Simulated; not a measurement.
# Screening in ZrSiO4 (I4_1/a)

How strongly does ZrSiO4 (I4_1/a) screen? Routes: perturbation theory, a sum over states and the RPA step of G0W0.

Method: linear response on LDA, plane waves, PAW.

### Step 1. Set-up

Symmetry: I4_1/a, No. 88, tetragonal system. The conventional cell has a = 4.734 Å, b = 4.734 Å, c = 10.510 Å, α = 90.00°, β = 90.00°, γ = 90.00°. Zr has 8 O at 2.14 to 2.27 Å nearest. Nearest to Si lie 4 O at 1.66 Å. O has 1 Si at 1.66 Å and 2 Zr at 2.14 to 2.27 Å nearest. Farther neighbours and most contacts between anions are not listed.

Geometry: measured cell, ions relaxed with LDA. The runs that relaxed it are not among those shown.

### Step 2. Response to a homogeneous field

ε∞ sets how strongly the crystal screens. Perturbation theory gives it with local fields and without a sum over empty bands.

This step: dielectric response by perturbation theory, LDA, plane waves, PAW; PAW set soft_1.

input.yaml reads:

```yaml
crystal:
  lattice:
    - [-2.367, 2.367, 5.255]
    - [2.367, -2.367, 5.255]
    - [2.367, 2.367, -5.255]
  atoms:
    - { symbol: Zr, position: [0.5, 0.5, 0.0] }
    - { symbol: Zr, position: [0.25, 0.75, 0.5] }
    - { symbol: Si, position: [0.0, 0.0, 0.0] }
    - { symbol: Si, position: [0.75, 0.25, 0.5] }
    - { symbol: O, position: [0.2361083214, 0.3372749284, 0.418082144] }
    - { symbol: O, position: [0.0872749284, 0.1691927844, 0.601166607] }
    - { symbol: O, position: [0.9191927844, 0.8180261774, 0.581917856] }
    - { symbol: O, position: [0.5680261774, 0.4861083214, 0.398833393] }
    - { symbol: O, position: [0.5138916786, 0.9127250716, 0.081917856] }
    - { symbol: O, position: [0.6627250716, 0.0808072156, 0.898833393] }
    - { symbol: O, position: [0.8308072156, 0.4319738226, 0.918082144] }
    - { symbol: O, position: [0.1819738226, 0.7638916786, 0.101166607] }
kpoints:
  mp_grid: { grid: [6, 6, 6] }
hamiltonian:
  xc: lda
  pseudopotentials: { kind: paw, paw: { folder: soft_1 }, xc_functional: pbe }
scf:
  occupations: { method: fixed }
dielectric: {}
```

Command:

```console
> dft run input.yaml --threads 3 --pin off --max-ram 92160MiB --backend cuda --events-out ev --progress --plain --runs-dir out --devices 1 --max-vram 13GiB
```

Numbers of over 12 decimals in the logs are rounded to 6 here.

What it wrote:

```text
GPUs: using 1 of 1 available (devices: 1).
Engine: dft, x86_64-unknown-linux-gnu
Pseudopotentials: kind: paw
Pseudopotential: Zr, paw, valence charge 12, recommended cutoff 420 eV (normal), soft_1/Zr.paw
Pseudopotential: Si, paw, valence charge 4, recommended cutoff 420 eV (normal), soft_1/Si.paw
Pseudopotential: O, paw, valence charge 6, recommended cutoff 420 eV (normal), soft_1/O.paw
Functional definition: SPW92
  exchange = slater_x
  correlation = pw_c
device memory: the entry about to start is reckoned to put 4.0 GiB on a device that reports 57.3 GiB free (of which the cap on the GPU budget leaves the run 13.0 GiB)
GPU FFT provider: cuFFT
GPU libraries: cuBLAS 13.8.2, cuFFT 12.4.0, cuSOLVER 12.3.4
Crystal: 12 atoms, lattice volume = 117.769 Å³
Basis set: ecut = 420 eV, 2273 PW (Γ), exchange–correlation on 96×96×96 points (8 copies of the dense FFT grid, shifted against one another)
Bands: 52, of which v1, the nominal top of the filled ones, is band 40 counted from 1 (39 counted from 0)
Symmetry: 8 space group operations
k-points: 112 of 216 (irreducible under 1 space group operation, time reversal used)
Non-local potential: Zr, projectors of the file, l = 0: 3, l = 1: 2, l = 2: 2, l = 3: 1
Non-local potential: Si, projectors of the file, l = 0: 2, l = 1: 2, l = 2: 1
Non-local potential: O, projectors of the file, l = 0: 2, l = 1: 2, l = 2: 1
PAW form: soft (Blöchl's): semilocal exchange-correlation on the pseudo side does not see the compensation charge
PAW frozen core: Zr, regenerated for the run's functional, and the local potential with it (the file was generated under x = pbe(κ = 0.804, μ = 0.219515), c = pbe(β = 0.066725))
PAW frozen core: Si, regenerated for the run's functional, and the local potential with it (the file was generated under x = pbe(κ = 0.804, μ = 0.219515), c = pbe(β = 0.066725))
PAW frozen core: O, regenerated for the run's functional, and the local potential with it (the file was generated under x = pbe(κ = 0.804, μ = 0.219515), c = pbe(β = 0.066725))
PAW one-centre angular grid: Zr, 590 points (default); XC on 64 Gauss nodes
PAW one-centre angular grid: Si, 110 points (default); XC on 64 Gauss nodes
PAW one-centre angular grid: O, 110 points (default); XC on 64 Gauss nodes
Initial density: superposition of atomic densities (chi_scale 0.1, normalization cell, long waves kept (reshape's long-wave potential 0.02 eV rms))
Initial wavefunctions: pseudopotential atomic-orbital guess
GPU buffer pool allocated for 110592 grid points (all kernels)
GPU transforms: local potential and band sums: pruned to the plane-wave sphere, on 45×45×45
Functional: x = slater, c = lda
SCF iter   1: F=—  HF=-13835.784469 eV  |F-HF|=—  |Δ(HF+E_count)|=         —  Δρ=8.39e-2  dr2=9.88e0  ethr=3.10e-3  ⟨swp⟩=4.6  Hψ=20237  notcnv=0  defer=1119
preconditioner: auto → Resta (q_TF=auto, 2.558 Å⁻¹)  ε∞=4.4  [insulator: Δε(μ)=3.989 eV  Ē_g=16.149 eV  n_scr=32 (ndim 8)  ℏωp=29.8 eV  f_vac=0.000  ε∞_Penn≈4.4]
SCF iter   2: F=—  HF=-13833.445900 eV  |F-HF|=—  |Δ(HF+E_count)|=    2.34e0  Δρ=3.99e-2  dr2=1.97e0  ethr=3.10e-3  ⟨swp⟩=2.1  Hψ=10369  notcnv=0  defer=1012
SCF iter   3: F=—  HF=-13832.984535 eV  |F-HF|=—  |Δ(HF+E_count)|=   4.61e-1  Δρ=1.49e-2  dr2=2.48e-1  ethr=2.46e-3  ⟨swp⟩=2.3  Hψ=8368  notcnv=0  defer=1040
SCF iter   4: F=—  HF=-13832.933984 eV  |F-HF|=—  |Δ(HF+E_count)|=   5.06e-2  Δρ=4.65e-3  dr2=1.46e-2  ethr=3.10e-4  ⟨swp⟩=2.0  Hψ=8872  notcnv=0  defer=1120
SCF iter   5: F=—  HF=-13832.932793 eV  |F-HF|=—  |Δ(HF+E_count)|=   1.19e-3  Δρ=5.52e-4  dr2=4.63e-4  ethr=1.83e-5  ⟨swp⟩=2.0  Hψ=8205  notcnv=0  defer=1120
SCF iter   6: F=—  HF=-13832.932708 eV  |F-HF|=—  |Δ(HF+E_count)|=   8.53e-5  Δρ=1.61e-4  dr2=3.28e-5  ethr=5.79e-7  ⟨swp⟩=2.0  Hψ=8287  notcnv=0  defer=1109
SCF iter   7: F=—  HF=-13832.932697 eV  |F-HF|=—  |Δ(HF+E_count)|=   1.06e-5  Δρ=2.26e-5  dr2=4.99e-7  ethr=4.10e-8  ⟨swp⟩=2.0  Hψ=8725  notcnv=0  defer=841
SCF iter   8: F=—  HF=-13832.932853 eV  |F-HF|=—  |Δ(HF+E_count)|=   1.56e-4  Δρ=3.22e-6  dr2=9.97e-9  ethr=6.24e-10  ⟨swp⟩=2.4  Hψ=9567  notcnv=0  defer=604
SCF iter   9: F=—  HF=-13832.932853 eV  |F-HF|=—  |Δ(HF+E_count)|=  1.16e-10  Δρ=4.91e-7  dr2=3.01e-10  ethr=1.25e-11  ⟨swp⟩=2.6  Hψ=9743  notcnv=0  defer=604
SCF iter  10: F=-13832.932853 eV  HF=-13832.932853 eV  |F-HF|=0.00e0  |Δ(HF+E_count)|=  4.73e-11  Δρ=5.46e-8  dr2=2.47e-12  ethr=1.00e-12  ⟨swp⟩=12.5  Hψ=26652  notcnv=0
SCF 1 converged in 10 iterations: F = -13832.932853 eV  dr2 = 2.47e-12
  greatest PAW one-centre occupation: 0.994 electrons in one spin orbital (limit 2), on the Zr atom at site 1 (counted from 0), in its partial waves of l = 0
the response reads at least the filled bands of the reference SCF and the lowest empty band at each k-point, and that SCF's band table does not vouch for those bands. The notice of the band table in this run's record says why
device memory: the entry about to start is reckoned to put 1.0 GiB on a device that reports 52.7 GiB free (of which the cap on the GPU budget leaves the run 12.8 GiB)
NSCF: frozen V_eff on 1 k-points
device memory: the entry about to start is reckoned to put 1.0 GiB on a device that reports 52.6 GiB free (of which the cap on the GPU budget leaves the run 12.8 GiB)
NSCF: frozen V_eff on 1 k-points
device memory: the entry about to start is reckoned to put 1.0 GiB on a device that reports 52.6 GiB free (of which the cap on the GPU budget leaves the run 12.8 GiB)
NSCF: frozen V_eff on 1 k-points
device memory: the entry about to start is reckoned to put 1.0 GiB on a device that reports 52.6 GiB free (of which the cap on the GPU budget leaves the run 12.8 GiB)
NSCF: frozen V_eff on 1 k-points
device memory: the entry about to start is reckoned to put 0.1 GiB (of the 0.3 GiB reckoned in all, the device holds 0.2 GiB already) on a device that reports 52.6 GiB free (of which the cap on the GPU budget leaves the run 12.8 GiB)
device memory: the entry about to start is reckoned to put 3.3 GiB (of the 3.5 GiB reckoned in all, the device holds 0.2 GiB already) on a device that reports 52.6 GiB free (of which the cap on the GPU budget leaves the run 12.8 GiB)
DFPT response loops at Γ: preconditioner auto → none (the input reference at scf.mixing.eps_inf says where Resta's filter doesn't serve); β = 0.50; Broyden in place of MSR1
SCF converged after 10 iterations
Free energy (F): -13832.932853 eV
Harris-Foulkes:  -13832.932853 eV  (|F-HF|=0.00e0)
Internal energy: -13832.932853 eV  (E = F + TS)
E sigma→0 (E₀):  -13832.932853 eV
Fermi energy:    9.749333 eV
--- Per-component energies (eV) ---
  E_band       = -146.650159
  E_kinetic    = 2079.863494
  E_local      = -3610.699496  (includes V_loc(G=0)·N_el)
  E_nonlocal   = 631.061327
  E_hartree    = 1252.735020
  E_xc         = -989.866010
  E_vxc        = -1195.250929  (∫ρ·V_xc dr)
  E_paw        = -7904.015713  (= ΣΔE_a)
  E_vpaw       = -557.101242  (= ΣTr[D̂ρ^β])
  E_aug_tail   = 0.006592  (compensation charges beyond the density's cutoff)
  E_ewald      = -5293.702901
  E_core_change = 1.684834  (= ΣΔE_core)
  E_smearing   = -0.000000  (= −TS)
  E_closure    = -0.000000  (closes the sum)
  Σ components = -13832.932853   (vs F -13832.932853, Δ=0.00e0)
--- Band table (eV; the first three rows and the last of 112) ---
  k-point 0: bands = [... 36 lower, 8.9069, 9.3545, 9.7493, 9.7493, 14.0488, 14.6659, 15.6025, 15.6502, ... 8 higher]
  k-point 1: bands = [... 36 lower, 8.8808, 9.2794, 9.3912, 9.4974, 14.0958, 14.5615, 15.3338, 15.3782, ... 8 higher]
  k-point 2: bands = [... 36 lower, 8.7911, 9.0566, 9.1456, 9.2565, 14.0688, 14.1710, 14.9028, 15.2142, ... 8 higher]
  k-point 111: bands = [... 36 lower, 8.9864, 8.9864, 9.6264, 9.6264, 14.2739, 14.2739, 15.5236, 15.5236, ... 8 higher]
--- Dielectric response (ions clamped): 2 representative field directions + reference, on 112 of 216 k-points (Σ response iterations 17) ---
  k mesh reduced under 1 symmetry operation, with k and −k counted as one. Each operation leaves every solved perturbation unchanged. A smaller set is not considered because the run solves the response to a homogeneous field
  ε∞ (high-frequency dielectric tensor):
        4.597301    -0.000001    -0.000000
        0.000001     4.597301     0.000000
        0.000000    -0.000000     4.529734
  Born effective charges Z* (e; rows j = field, columns β = displacement):
    site 0:
         5.04238    0.14201   -0.00000
        -0.14201    5.04238    0.00000
         0.00000    0.00000    5.12074
    site 1:
         5.04238    0.14201   -0.00000
        -0.14201    5.04238    0.00000
         0.00000    0.00000    5.12074
    site 2:
         4.29592   -0.09746   -0.00000
         0.09746    4.29592   -0.00000
         0.00000    0.00000    3.37774
    site 3:
         4.29592   -0.09746   -0.00000
         0.09746    4.29592   -0.00000
         0.00000    0.00000    3.37774
    site 4:
        -2.32597   -0.58260   -0.40998
        -0.56033   -2.34318    0.37098
        -0.31483    0.22509   -2.12462
    site 5:
        -2.34318    0.56033   -0.37098
         0.58260   -2.32597   -0.40998
        -0.22509   -0.31483   -2.12462
    site 6:
        -2.32597   -0.58260    0.40998
        -0.56033   -2.34318   -0.37098
         0.31483   -0.22509   -2.12462
    site 7:
        -2.34318    0.56033    0.37098
         0.58260   -2.32597    0.40998
         0.22509    0.31483   -2.12462
    site 8:
        -2.32597   -0.58260   -0.40998
        -0.56033   -2.34318    0.37098
        -0.31483    0.22509   -2.12462
    site 9:
        -2.34318    0.56033   -0.37098
         0.58260   -2.32597   -0.40998
        -0.22509   -0.31483   -2.12462
    site 10:
        -2.32597   -0.58260    0.40998
        -0.56033   -2.34318   -0.37098
         0.31483   -0.22509   -2.12462
    site 11:
        -2.34318    0.56033    0.37098
         0.58260   -2.32597    0.40998
         0.22509    0.31483   -2.12462
  Z* charge neutrality: 8.493e-5 e pre-enforcement
  k-mesh period / interband length: 28.4 Å / 1.27 Å = 22.36 at k = (0.0000, 0.0000, 0.0000), direct gap 4.299 eV — 14 or more, which is no proof of convergence
```

Run time: 67 s. Hardware: 1 × NVIDIA H100 80GB HBM3 (shared by 6 runs) with 3 threads of AMD EPYC 7R13 (Zen 3), shared host; peak memory 2.7 GiB.

The column dr2 measures how far the density is from self-consistency, as an energy; F and HF (Harris–Foulkes) agree once it is small.

One over ε∞ averages 0.22, near the quarter of exact exchange in PBE0.

High-frequency dielectric tensor:

```
4.60 0.00 0.00
0.00 4.60 0.00
0.00 0.00 4.53
```

Born effective charge (e), principal values of the symmetric part by kind of site:

| atom | atoms with these values | low | middle | high | mean |
| --- | --- | --- | --- | --- | --- |
| Zr1 | 2 | 5.04 | 5.04 | 5.12 | 5.07 |
| Si3 | 2 | 3.38 | 4.30 | 4.30 | 3.99 |
| O5 | 8 | -2.91 | -2.44 | -1.44 | -2.26 |

In full for Zr1:

```
 5.04  0.14  0.00
-0.14  5.04  0.00
 0.00  0.00  5.12
```

### Step 3. Independent-particle spectrum

The independent-particle spectrum shows where the oscillator strength lies, before excitons and local fields.

This step: independent-particle optics on LDA, plane waves, PAW; PAW set soft_1.

Changes to input.yaml since step 2:

```diff
@@ -19,3 +19,3 @@
 kpoints:
-  mp_grid: { grid: [6, 6, 6] }
+  mp_grid: { grid: [8, 8, 8] }
 hamiltonian:
@@ -25,2 +25,4 @@
   occupations: { method: fixed }
-dielectric: {}
+  n_extra_bands: 80
+output:
+  optics: { e_range: [0, 25], de: 0.1, sigma: 0.2 }
```

What it wrote:

```text
[...]
GPUs: using 1 of 1 available (devices: 1).
[...]
GPU FFT provider: cuFFT
GPU libraries: cuBLAS 13.8.2, cuFFT 12.4.0, cuSOLVER 12.3.4
Crystal: 12 atoms, lattice volume = 117.769 Å³
Basis set: ecut = 420 eV, 2273 PW (Γ)
Bands: 120, of which v1, the nominal top of the filled ones, is band 40 counted from 1 (39 counted from 0)
Symmetry: 8 space group operations
[...]
k-points: 78 of 512
[...]
GPU buffer pool allocated for 91125 grid points (all kernels)
[...]
SCF iter   1: F=—  HF=-13835.785411 eV  |F-HF|=—  |Δ(HF+E_count)|=         —  Δρ=8.37e-2  dr2=9.85e0  ethr=3.10e-3  ⟨swp⟩=4.0  Hψ=33046  notcnv=0  defer=5674
[...]
SCF iter  10: F=-13832.932859 eV  HF=-13832.932859 eV  |F-HF|=0.00e0  |Δ(HF+E_count)|=  6.37e-11  Δρ=1.50e-8  dr2=1.63e-13  ethr=1.00e-12  ⟨swp⟩=12.8  Hψ=69930  notcnv=0
SCF 1 converged in 10 iterations: F = -13832.932859 eV  dr2 = 1.63e-13
[...]
Optics k sum: 0 of 78 k-points
Optics k sum: 4 of 78 k-points
[...]
Optics k sum: 78 of 78 k-points
[...]
SCF converged after 10 iterations
Free energy (F): -13832.932859 eV
[...]
Internal energy: -13832.932859 eV  (E = F + TS)
E sigma→0 (E₀):  -13832.932859 eV
Fermi energy:    9.749332 eV
[...]
--- Band table (eV; the first three rows and the last of 78) ---
  k-point 0: bands = [... 36 lower, 8.9069, 9.3545, 9.7493, 9.7493, 14.0488, 14.6659, 15.6025, 15.6502, ... 76 higher]
  k-point 1: bands = [... 36 lower, 8.9001, 9.3077, 9.5314, 9.6027, 14.0842, 14.6200, 15.4376, 15.4438, ... 76 higher]
  k-point 2: bands = [... 36 lower, 8.7610, 9.1253, 9.2407, 9.2693, 14.0950, 14.3670, 15.0894, 15.2975, ... 76 higher]
  k-point 77: bands = [... 36 lower, 8.9864, 8.9864, 9.6264, 9.6264, 14.2739, 14.2739, 15.5236, 15.5236, ... 76 higher]
```

Elapsed: 84 s, on 1 × NVIDIA H100 80GB HBM3 (shared by 6 runs) with 3 threads; peak memory 3.9 GiB.

Numbers from this step:

- ε∞ without local fields (xx, yy, zz): 4.798, 4.798, 4.681
- electrons in the f-sum (xx, yy, zz): 57.23, 57.23, 56.40
- bands in the explicit sum (the static value is completed to all bands): 120

The sum gives ε∞ = 4.80 and 4.68 without local fields.

The ε₂ has structure finer than the step of the table below, so its rows give means over 1 eV, whole bins alone (the curve runs from 0 to 25 eV). Peaks (eV: height): xx=yy 4.6: 2.45, 8.9: 7.87; zz 6.9: 8.37, 8.9: 7.06, 12.2: 3.96.

Independent particles, no local fields, Gaussian width 0.2 eV. ε₂ against photon energy; means over each step:

| photon energy (eV) | xx=yy | zz |
| --- | --- | --- |
| 3 | 0 | 0 |
| 4 | 0.413 | 0.0718 |
| 5 | 1.92 | 0.945 |
| 6 | 3.41 | 2.62 |
| 7 | 4.76 | 7.06 |
| 8 | 5.59 | 5.85 |
| 9 | 6.95 | 6.50 |
| 10 | 4.64 | 4.50 |
| 11 | 3.14 | 2.92 |
| 12 | 2.99 | 3.51 |
| 13 | 2.91 | 2.34 |
| 14 | 3.05 | 1.78 |
| 15 | 2.14 | 1.95 |
| 16 | 1.86 | 1.71 |
| 17 | 1.92 | 2.11 |
| 18 | 1.59 | 2.00 |
| 19 | 1.43 | 1.98 |
| 20 | 1.30 | 1.61 |
| 21 | 1.68 | 1.71 |
| 22 | 1.59 | 1.64 |
| 23 | 1.54 | 1.34 |
| 24 | 1.16 | 1.05 |

[end of part 1 of 2]

[Paths, hosts, dates, memory and timing lines, banners, echoed tables and standing remarks are left out of the program output.]

[Logs are printed without paths, hosts, clocks, repeated set-up lines and the standing remarks that a program may print on its own settings, such as how far it seeks lower states.]

[Runs of the session that timed out or met a known fault of the program may be left out.]

[Cells called generated may have been cut or substituted from an entry of the Crystallography Open Database or the Materials Project.]

[Hosts, paths, dates, database ids (printed as entryN), source tags and the programs' standing remarks are cut or masked in the printed files.]
